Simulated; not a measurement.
## AlPt (Pm-3m): cost and accuracy of phonon frequencies

Aim: how much do the phonons of AlPt (Pm-3m) hang on the functional and the potentials, and what does each cost?

Method: DFT PBEsol, scalar-relativistic, plane waves, PAW, in the first sound run; inputs show where later runs differ.

This is a report of a sequence of runs, with most program output left out.

## Step 1: The structure

The structure is cubic, space group Pm-3m (No. 221). Conventional cell: a = 3.092 Å, b = 3.092 Å, c = 3.092 Å, α = 90.00°, β = 90.00°, γ = 90.00°. Al has 8 Pt at 2.68 Å nearest. Pt has 8 Al at 2.68 Å nearest. Farther neighbours are not listed.

## Step 2: Bringing the structure to rest

Harmonic phonons are second derivatives at a point where the forces vanish, and they are wanted at zero stress, so atoms and cell are relaxed first.

Contents of input.yaml:

```yaml
crystal:
  lattice:
    - [3.091546, 0.0, 0.0]
    - [0.0, 3.091546, 0.0]
    - [0.0, 0.0, 3.091546]
  atoms:
    - { symbol: Al, position: [0.0, 0.0, 0.0] }
    - { symbol: Pt, position: [0.5, 0.5, 0.5] }
kpoints:
  mp_grid: { grid: [12, 12, 12] }
hamiltonian:
  xc: pbesol
scf:
  occupations: { method: gaussian, width: 0.1 }
output:
  forces: true
  stress: true
  eigenvalues: true
  write_density: true
  write_potential: true
  elf: true
  volumetric_format: npy
relax:
  adjacent_minimum: "off"
  f_tol: 0.005
  max_steps: 80
  cell: { stress_tol: 0.05 }
```

Run with:

```sh
> dft run input.yaml --threads 4 --pin off --max-ram 7168MiB --backend cpu --events-out ev --progress --plain --runs-dir out
```

Wall time 4.6 s (4 threads of Intel Xeon Platinum 8488C (Sapphire Rapids), shared host); peak memory 0.4 GiB.

The steps of the relaxation:

| step | energy less that of the first step (eV) | largest force component (eV/Å) | pressure (GPa) | volume (Å³) |
| --- | --- | --- | --- | --- |
| 1 | 0.0000 | 0.0000 | -5.71 | 29.55 |
| 2 | -0.0075 | 0.0000 | 4.75 | 28.04 |
| 3 | -0.0164 | 0.0000 | -0.25 | 28.70 |
| 4 | -0.0165 | 0.0000 | 0.00 | 28.67 |
| 5* | -0.0162 | 0.0000 | -0.01 | 28.67 |

Relaxation steps marked * repeat the geometry before them on a plane-wave basis chosen anew for their cell, so energy and pressure can jump there.

The run keeps the 48 symmetry operations that it works with, so distortions that break them were not tested.

| conventional cell, symmetrised | before | after | change |
| --- | --- | --- | --- |
| a (Å) | 3.092 | 3.061 | -1.0 % |
| b (Å) | 3.092 | 3.061 | -1.0 % |
| c (Å) | 3.092 | 3.061 | -1.0 % |
| volume (Å³/atom) | 14.77 | 14.33 | -3.0 % |

The relaxed structure:

```cif
data_structure
_symmetry_space_group_name_H-M 'P 1'
_symmetry_Int_Tables_number 1
_cell_length_a 3.0605
_cell_length_b 3.0605
_cell_length_c 3.0605
_cell_angle_alpha 90.000
_cell_angle_beta 90.000
_cell_angle_gamma 90.000
_cell_volume 28.67
loop_
_atom_site_label
_atom_site_type_symbol
_atom_site_fract_x
_atom_site_fract_y
_atom_site_fract_z
_atom_site_occupancy
Al1 Al 0.00000 0.00000 0.00000 1
Pt2 Pt 0.50000 0.50000 0.50000 1
```

Numbers from this step:

```yaml
pressure: -0.006705 GPa
volume_per_atom: 14.33 Å³
gap_on_the_k_mesh: 0 eV
```

Valence density in the ac plane at fractional y = 0.000, with atoms of Al within 0.2 Å of it. It is the smooth field of the valence electrons, not physical close to the nuclei.

Values in e/Å³, 16 rows by 16 columns:
```
0.06 0.06 0.07 0.12 0.17 0.20 0.19 0.18 0.18 0.18 0.19 0.20 0.17 0.12 0.07 0.06
0.07 0.07 0.10 0.16 0.20 0.21 0.20 0.19 0.19 0.19 0.20 0.21 0.20 0.16 0.10 0.07
0.11 0.12 0.16 0.20 0.22 0.22 0.21 0.20 0.20 0.20 0.21 0.22 0.22 0.20 0.16 0.12
0.17 0.17 0.20 0.22 0.23 0.23 0.22 0.22 0.22 0.22 0.22 0.23 0.23 0.22 0.20 0.17
0.19 0.20 0.21 0.22 0.23 0.23 0.24 0.24 0.24 0.24 0.24 0.23 0.23 0.22 0.21 0.20
0.19 0.19 0.20 0.21 0.22 0.24 0.25 0.25 0.26 0.25 0.25 0.24 0.22 0.21 0.20 0.19
0.18 0.18 0.19 0.20 0.22 0.24 0.25 0.27 0.27 0.27 0.25 0.24 0.22 0.20 0.19 0.18
0.17 0.18 0.19 0.20 0.22 0.24 0.26 0.27 0.27 0.27 0.26 0.24 0.22 0.20 0.19 0.18
0.18 0.18 0.19 0.20 0.22 0.24 0.25 0.27 0.27 0.27 0.25 0.24 0.22 0.20 0.19 0.18
0.19 0.19 0.20 0.21 0.22 0.24 0.25 0.25 0.26 0.25 0.25 0.24 0.22 0.21 0.20 0.19
0.19 0.20 0.21 0.22 0.23 0.23 0.24 0.24 0.24 0.24 0.24 0.23 0.23 0.22 0.21 0.20
0.17 0.17 0.20 0.22 0.23 0.23 0.22 0.22 0.22 0.22 0.22 0.23 0.23 0.22 0.20 0.17
0.11 0.12 0.16 0.20 0.22 0.22 0.21 0.20 0.20 0.20 0.21 0.22 0.22 0.20 0.16 0.12
0.07 0.07 0.10 0.16 0.20 0.21 0.20 0.19 0.19 0.19 0.20 0.21 0.20 0.16 0.10 0.07
0.06 0.06 0.07 0.12 0.17 0.20 0.19 0.18 0.18 0.18 0.19 0.20 0.17 0.12 0.07 0.06
0.06 0.06 0.07 0.11 0.17 0.19 0.19 0.18 0.17 0.18 0.19 0.19 0.17 0.11 0.07 0.06
```
Columns run along a (3.1 Å), rows up along c (3.1 Å). Atoms in or near the plane, at fractional coordinates: Al at (0.00, 0.00).

Electrostatic potential energy in the ac plane at fractional y = 0.000, with atoms of Al within 0.2 Å of it. With pseudopotentials it is smooth inside the atoms' cores, unlike the true potential.

Values in eV, 16 rows by 16 columns:
```
12 10  5 -2  0  8 14 17 18 17 14  8  0 -2  5 10
 7  5  0 -2  3 10 15 17 18 17 15 10  3 -2  0  5
-1 -2 -2  1  7 13 16 18 18 18 16 13  7  1 -2 -2
-1  0  3  7 12 15 17 18 18 18 17 15 12  7  3  0
 7  8 10 13 15 17 18 18 18 18 18 17 15 13 10  8
14 14 15 16 17 18 18 18 18 18 18 18 17 16 15 14
17 17 17 18 18 18 18 18 18 18 18 18 18 18 17 17
17 18 18 18 18 18 18 18 18 18 18 18 18 18 18 18
17 17 17 18 18 18 18 18 18 18 18 18 18 18 17 17
14 14 15 16 17 18 18 18 18 18 18 18 17 16 15 14
 7  8 10 13 15 17 18 18 18 18 18 17 15 13 10  8
-1  0  3  7 12 15 17 18 18 18 17 15 12  7  3  0
-1 -2 -2  1  7 13 16 18 18 18 16 13  7  1 -2 -2
 7  5  0 -2  3 10 15 17 18 17 15 10  3 -2  0  5
12 10  5 -2  0  8 14 17 18 17 14  8  0 -2  5 10
13 12  7 -1 -1  7 14 17 17 17 14  7 -1 -1  7 12
```
Columns run along a (3.1 Å; values clipped at the 3rd and 97th percentile), rows up along c (3.1 Å). Atoms in or near the plane, at fractional coordinates: Al at (0.00, 0.00).

ELF in the ac plane at fractional y = 0.000, with atoms of Al within 0.2 Å of it. It is the smooth field of the valence electrons, not physical close to the nuclei.

Values, 16 rows by 16 columns:
```
0.09 0.05 0.01 0.06 0.23 0.35 0.36 0.33 0.32 0.33 0.36 0.35 0.23 0.06 0.01 0.05
0.01 0.01 0.03 0.16 0.34 0.40 0.39 0.35 0.33 0.35 0.39 0.40 0.34 0.16 0.03 0.01
0.04 0.06 0.16 0.33 0.44 0.44 0.39 0.35 0.33 0.35 0.39 0.44 0.44 0.33 0.16 0.06
0.18 0.23 0.34 0.44 0.46 0.42 0.37 0.33 0.32 0.33 0.37 0.42 0.46 0.44 0.34 0.23
0.32 0.35 0.40 0.44 0.42 0.38 0.34 0.30 0.29 0.30 0.34 0.38 0.42 0.44 0.40 0.35
0.34 0.36 0.39 0.39 0.37 0.34 0.30 0.28 0.27 0.28 0.30 0.34 0.37 0.39 0.39 0.36
0.32 0.33 0.35 0.35 0.33 0.30 0.28 0.26 0.25 0.26 0.28 0.30 0.33 0.35 0.35 0.33
0.31 0.32 0.33 0.33 0.32 0.29 0.27 0.25 0.25 0.25 0.27 0.29 0.32 0.33 0.33 0.32
0.32 0.33 0.35 0.35 0.33 0.30 0.28 0.26 0.25 0.26 0.28 0.30 0.33 0.35 0.35 0.33
0.34 0.36 0.39 0.39 0.37 0.34 0.30 0.28 0.27 0.28 0.30 0.34 0.37 0.39 0.39 0.36
0.32 0.35 0.40 0.44 0.42 0.38 0.34 0.30 0.29 0.30 0.34 0.38 0.42 0.44 0.40 0.35
0.18 0.23 0.34 0.44 0.46 0.42 0.37 0.33 0.32 0.33 0.37 0.42 0.46 0.44 0.34 0.23
0.04 0.06 0.16 0.33 0.44 0.44 0.39 0.35 0.33 0.35 0.39 0.44 0.44 0.33 0.16 0.06
0.01 0.01 0.03 0.16 0.34 0.40 0.39 0.35 0.33 0.35 0.39 0.40 0.34 0.16 0.03 0.01
0.09 0.05 0.01 0.06 0.23 0.35 0.36 0.33 0.32 0.33 0.36 0.35 0.23 0.06 0.01 0.05
0.12 0.09 0.01 0.04 0.18 0.32 0.34 0.32 0.31 0.32 0.34 0.32 0.18 0.04 0.01 0.09
```
Columns run along a (3.1 Å), rows up along c (3.1 Å). Atoms in or near the plane, at fractional coordinates: Al at (0.00, 0.00).

In this step the volume went from 14.77 to 14.33 Å³/atom.

## Step 3: Tight relaxation

Phonons need a cell at rest on their own settings, so the relaxation is repeated with tight tolerances on forces and stress, using the mesh and the filling of the phonon run that follows.

Contents of input.yaml:

```yaml
crystal:
  lattice:
    - [3.0605407501, 0.0, 0.0]
    - [0.0, 3.0605407501, 0.0]
    - [0.0, 0.0, 3.0605407501]
  atoms:
    - { symbol: Al, position: [0.0, 0.0, 0.0] }
    - { symbol: Pt, position: [0.5, 0.5, 0.5] }
kpoints:
  mp_grid: { grid: [12, 12, 12] }
hamiltonian:
  xc: pbesol
scf:
  occupations: { method: methfessel_paxton, width: 0.15 }
output:
  forces: true
  stress: true
  eigenvalues: true
relax:
  adjacent_minimum: "off"
  f_tol: 0.001
  max_steps: 60
  cell: { stress_tol: 0.01 }
```

The job ended after 1.8 s (4 threads; peak memory 0.38 GiB).

Little changed from the start: no atom moved by 0.005 Å and no cell edge by 0.1 %.

Numbers from this step:

```
pressure : -0.006127 GPa
```

The forces vanish by symmetry and the pressure is -0.006 GPa, within the tolerances set. The cell now holds 14.33 Å³/atom.

## Step 4: Phonons at this level, level PBEsol, PAW

Phonons at the base level, against which the other rungs are read.

input.yaml, the sections that differ from step 3:

```yaml
output:
  eigenvalues: true
phonons:
  method: dfpt
  qmesh: [2, 2, 2]
  temperatures: { t_max: 1000, t_step: 50 }
  qpath:
    path:
      - [[0.0, 0.0, 0.0], [0.0, 0.5, 0.0], [0.5, 0.5, 0.0], [0.0, 0.0, 0.0], [0.5, 0.5, 0.5], [0.0, 0.5, 0.0]]
      - [[0.5, 0.5, 0.5], [0.5, 0.5, 0.0]]
    npoints: 10
# crystal, kpoints, hamiltonian, scf: as in step 3
# relax: removed
```

The job ended after 37 s (4 threads; peak memory 0.7 GiB).

Numbers from this step:

* sum-rule residual before enforcement: 2.12e-5 eV/Å²
* lowest frequency on the path: 0 cm⁻¹
* point group: m-3m
* highest frequency on the path or at a solved wavevector: 356.6 cm⁻¹
* mean frequency: 166.6 cm⁻¹
* highest optical mode at the zone centre (no LO-TO term): 223.4 cm⁻¹
* lowest optical zone-centre mode: 223.4 cm⁻¹
* lowest mode on the q mesh (acoustic modes at Γ apart): 44.21 cm⁻¹
* edges of the widest gap between branches, on path and mesh: 117.6, 217.3 cm⁻¹

Patterns of degenerate modes are one choice out of their space. Modes at Γ, with each element's share of the kinetic energy:

| mode | frequency (cm⁻¹) | symmetry | Al % | Pt % |
| --- | --- | --- | --- | --- |
| 1 | 0.0 | acoustic | 12 | 88 |
| 2 | 0.0 | acoustic | 12 | 88 |
| 3 | 0.0 | acoustic | 12 | 88 |
| 4 | 223.4 | T1u | 88 | 12 |
| 5 | 223.4 | T1u | 88 | 12 |
| 6 | 223.4 | T1u | 88 | 12 |

Displacements in mode 5 (223.4 cm⁻¹), the largest set to 1:
```
Al1  0.00  0.07  1.00
Pt2  0.00 -0.01 -0.14
```

Interpolated from a 2×2×2 q mesh, rough between the solved points. The phonon branches at the labelled points (cm⁻¹):

| point | branch 1 | branch 2 | branch 3 | branch 4 | branch 5 | branch 6 |
| --- | --- | --- | --- | --- | --- | --- |
| Γ | 0 | 0 | 0 | 223 | 223 | 223 |
| halfway | 40 | 40 | 91 | 234 | 234 | 295 |
| X | 48 | 48 | 118 | 247 | 247 | 357 |
| halfway | 46 | 61 | 90 | 232 | 267 | 322 |
| M | 44 | 59 | 59 | 217 | 285 | 285 |
| halfway | 43 | 58 | 88 | 233 | 277 | 285 |
| Γ | 0 | 0 | 0 | 223 | 223 | 223 |
| halfway | 61 | 61 | 71 | 271 | 273 | 273 |
| R | 66 | 66 | 66 | 294 | 294 | 294 |
| halfway | 46 | 67 | 76 | 260 | 266 | 306 |
| X | 48 | 48 | 118 | 247 | 247 | 357 |
| jump to R | 66 | 66 | 66 | 294 | 294 | 294 |
| halfway | 56 | 64 | 64 | 259 | 289 | 289 |
| M | 44 | 59 | 59 | 217 | 285 | 285 |

Acoustic zeros apart, the lowest mode solved is real, 44.2 cm⁻¹.

## Step 5: Relaxation at the next level

LDA is the simplest rung. It overbinds, so a smaller cell is to be expected. The cell is relaxed at this level first, starting from the base cell; the level goes from PBEsol, PAW to LDA, PAW.

This step: DFT LDA, scalar-relativistic, plane waves, PAW.

input.yaml, the sections that differ from step 4:

```yaml
hamiltonian:
  xc: lda
output:
  forces: true
  stress: true
  eigenvalues: true
relax:
  adjacent_minimum: "off"
  f_tol: 0.001
  max_steps: 60
  cell: { stress_tol: 0.01 }
# crystal, kpoints, scf: as in step 4
# phonons: removed
```

It took 4.4 s on 4 threads; peak memory 0.38 GiB.

The steps of the relaxation:

| step | energy less that of the first step (eV) | largest force component (eV/Å) | pressure (GPa) | volume (Å³) |
| --- | --- | --- | --- | --- |
| 1 | 0.0000 | 0.0000 | -4.35 | 28.67 |
| 2 | -0.0053 | 0.0000 | 2.99 | 27.68 |
| 3 | -0.0086 | 0.0000 | -0.11 | 28.08 |
| 4 | -0.0086 | 0.0000 | 0.00 | 28.06 |
| 5* | -0.0084 | 0.0000 | -0.01 | 28.06 |

Relaxation steps marked * repeat the geometry before them on a plane-wave basis chosen anew for their cell, so energy and pressure can jump there.

Forces are held to the 48 operations that the run works with; a distortion that breaks them can't arise in this run.

| conventional cell, symmetrised | before | after | change |
| --- | --- | --- | --- |
| a (Å) | 3.061 | 3.039 | -0.7 % |
| b (Å) | 3.061 | 3.039 | -0.7 % |
| c (Å) | 3.061 | 3.039 | -0.7 % |
| volume (Å³/atom) | 14.33 | 14.03 | -2.1 % |

The relaxed structure:

```
Al Pt
1.0
     3.03883    0.00000    0.00000
     0.00000    3.03883    0.00000
     0.00000    0.00000    3.03883
Al Pt
1 1
Direct
  0.00000 0.00000 0.00000
  0.50000 0.50000 0.50000
```

This step gave:

```yaml
pressure: -0.007435 GPa
volume_per_atom: 14.03 Å³
```

The volume is 14.03 Å³/atom, -2.1 % against the base level.

## Step 6: Phonons at this level, level LDA, PAW

Phonons at this level's own cell.

Contents of input.yaml:

```yaml
crystal:
  lattice:
    - [3.038828158, 0.0, 0.0]
    - [0.0, 3.038828158, 0.0]
    - [0.0, 0.0, 3.038828158]
  atoms:
    - { symbol: Al, position: [0.0, 0.0, 0.0] }
    - { symbol: Pt, position: [0.5, 0.5, 0.5] }
kpoints:
  mp_grid: { grid: [12, 12, 12] }
hamiltonian:
  xc: lda
scf:
  occupations: { method: methfessel_paxton, width: 0.15 }
output:
  eigenvalues: true
phonons:
  method: dfpt
  qmesh: [2, 2, 2]
  temperatures: { t_max: 1000, t_step: 50 }
  qpath:
    path:
      - [[0.0, 0.0, 0.0], [0.0, 0.5, 0.0], [0.5, 0.5, 0.0], [0.0, 0.0, 0.0], [0.5, 0.5, 0.5], [0.0, 0.5, 0.0]]
      - [[0.5, 0.5, 0.5], [0.5, 0.5, 0.0]]
    npoints: 10
```

Run time: 36 s. Hardware: 4 threads; peak memory 0.74 GiB; 1.8 min of CPU time.

Numbers from this step:

```yaml
sum_rule_residual_before_enforcement: 1.02e-4 eV/Å²
highest_frequency_on_the_path_or_at_a_solved_wavevector: 362.8 cm⁻¹
mean_frequency: 168 cm⁻¹
highest_optical_mode_at_the_zone_centre_no_lo_to_term: 225.2 cm⁻¹
lowest_optical_zone_centre_mode: 225.2 cm⁻¹
lowest_mode_on_the_q_mesh_acoustic_modes_at_gamma_apart: 41.01 cm⁻¹
edges_of_the_widest_gap_between_branches_on_path_and_mesh: 119.6, 218.2 cm⁻¹
```

Patterns of degenerate modes are one choice out of their space. Modes at Γ, with each element's share of the kinetic energy:

| mode | frequency (cm⁻¹) | symmetry | Al % | Pt % |
| --- | --- | --- | --- | --- |
| 1 | 0.0 | acoustic | 12 | 88 |
| 2 | 0.0 | acoustic | 12 | 88 |
| 3 | 0.0 | acoustic | 12 | 88 |
| 4 | 225.2 | T1u | 88 | 12 |
| 5 | 225.2 | T1u | 88 | 12 |
| 6 | 225.2 | T1u | 88 | 12 |

The highest optical mode at the zone centre (no LO-TO term) is 225.2 cm⁻¹, +1.8 cm⁻¹ against the base run, at a volume -2.1 % from the base. Acoustic zeros apart, the lowest mode solved is real, 41.0 cm⁻¹.

## Step 7: Results

```
highest optical mode at the zone centre (no LO-TO term), PBEsol, PAW : 223 cm⁻¹
highest optical mode at the zone centre (no LO-TO term), LDA, PAW    : 225 cm⁻¹
```

Across the rungs the highest optical mode at the zone centre (no LO-TO term) spans 223 cm⁻¹ (PBEsol, PAW) to 225 cm⁻¹ (LDA, PAW), a spread of 0.8 % of the base value, while the cell spans 14.03 (LDA, PAW) to 14.33 Å³/atom (PBEsol, PAW). The phonon runs cost from 1.8 min (LDA, PAW) to 2 min (PBEsol, PAW) of CPU time. With no gap, or one that is small against the smearing, the frequencies hang on the k mesh and the smearing, most of all near Kohn anomalies. The phonon runs are without spin polarisation, although the cell has an odd electron count. Spin-orbit coupling is left out, which can matter for the heavy elements here. These are harmonic frequencies at zero temperature: anharmonic shifts, linewidths and thermal expansion are left out.

[Logs are printed without paths, hosts, clocks, repeated set-up lines and the standing remarks that a program may print on its own settings, such as how far it seeks lower states.]

[Hosts, paths, dates, database ids (printed as entryN), source tags and the programs' standing remarks are cut or masked in the printed files.]
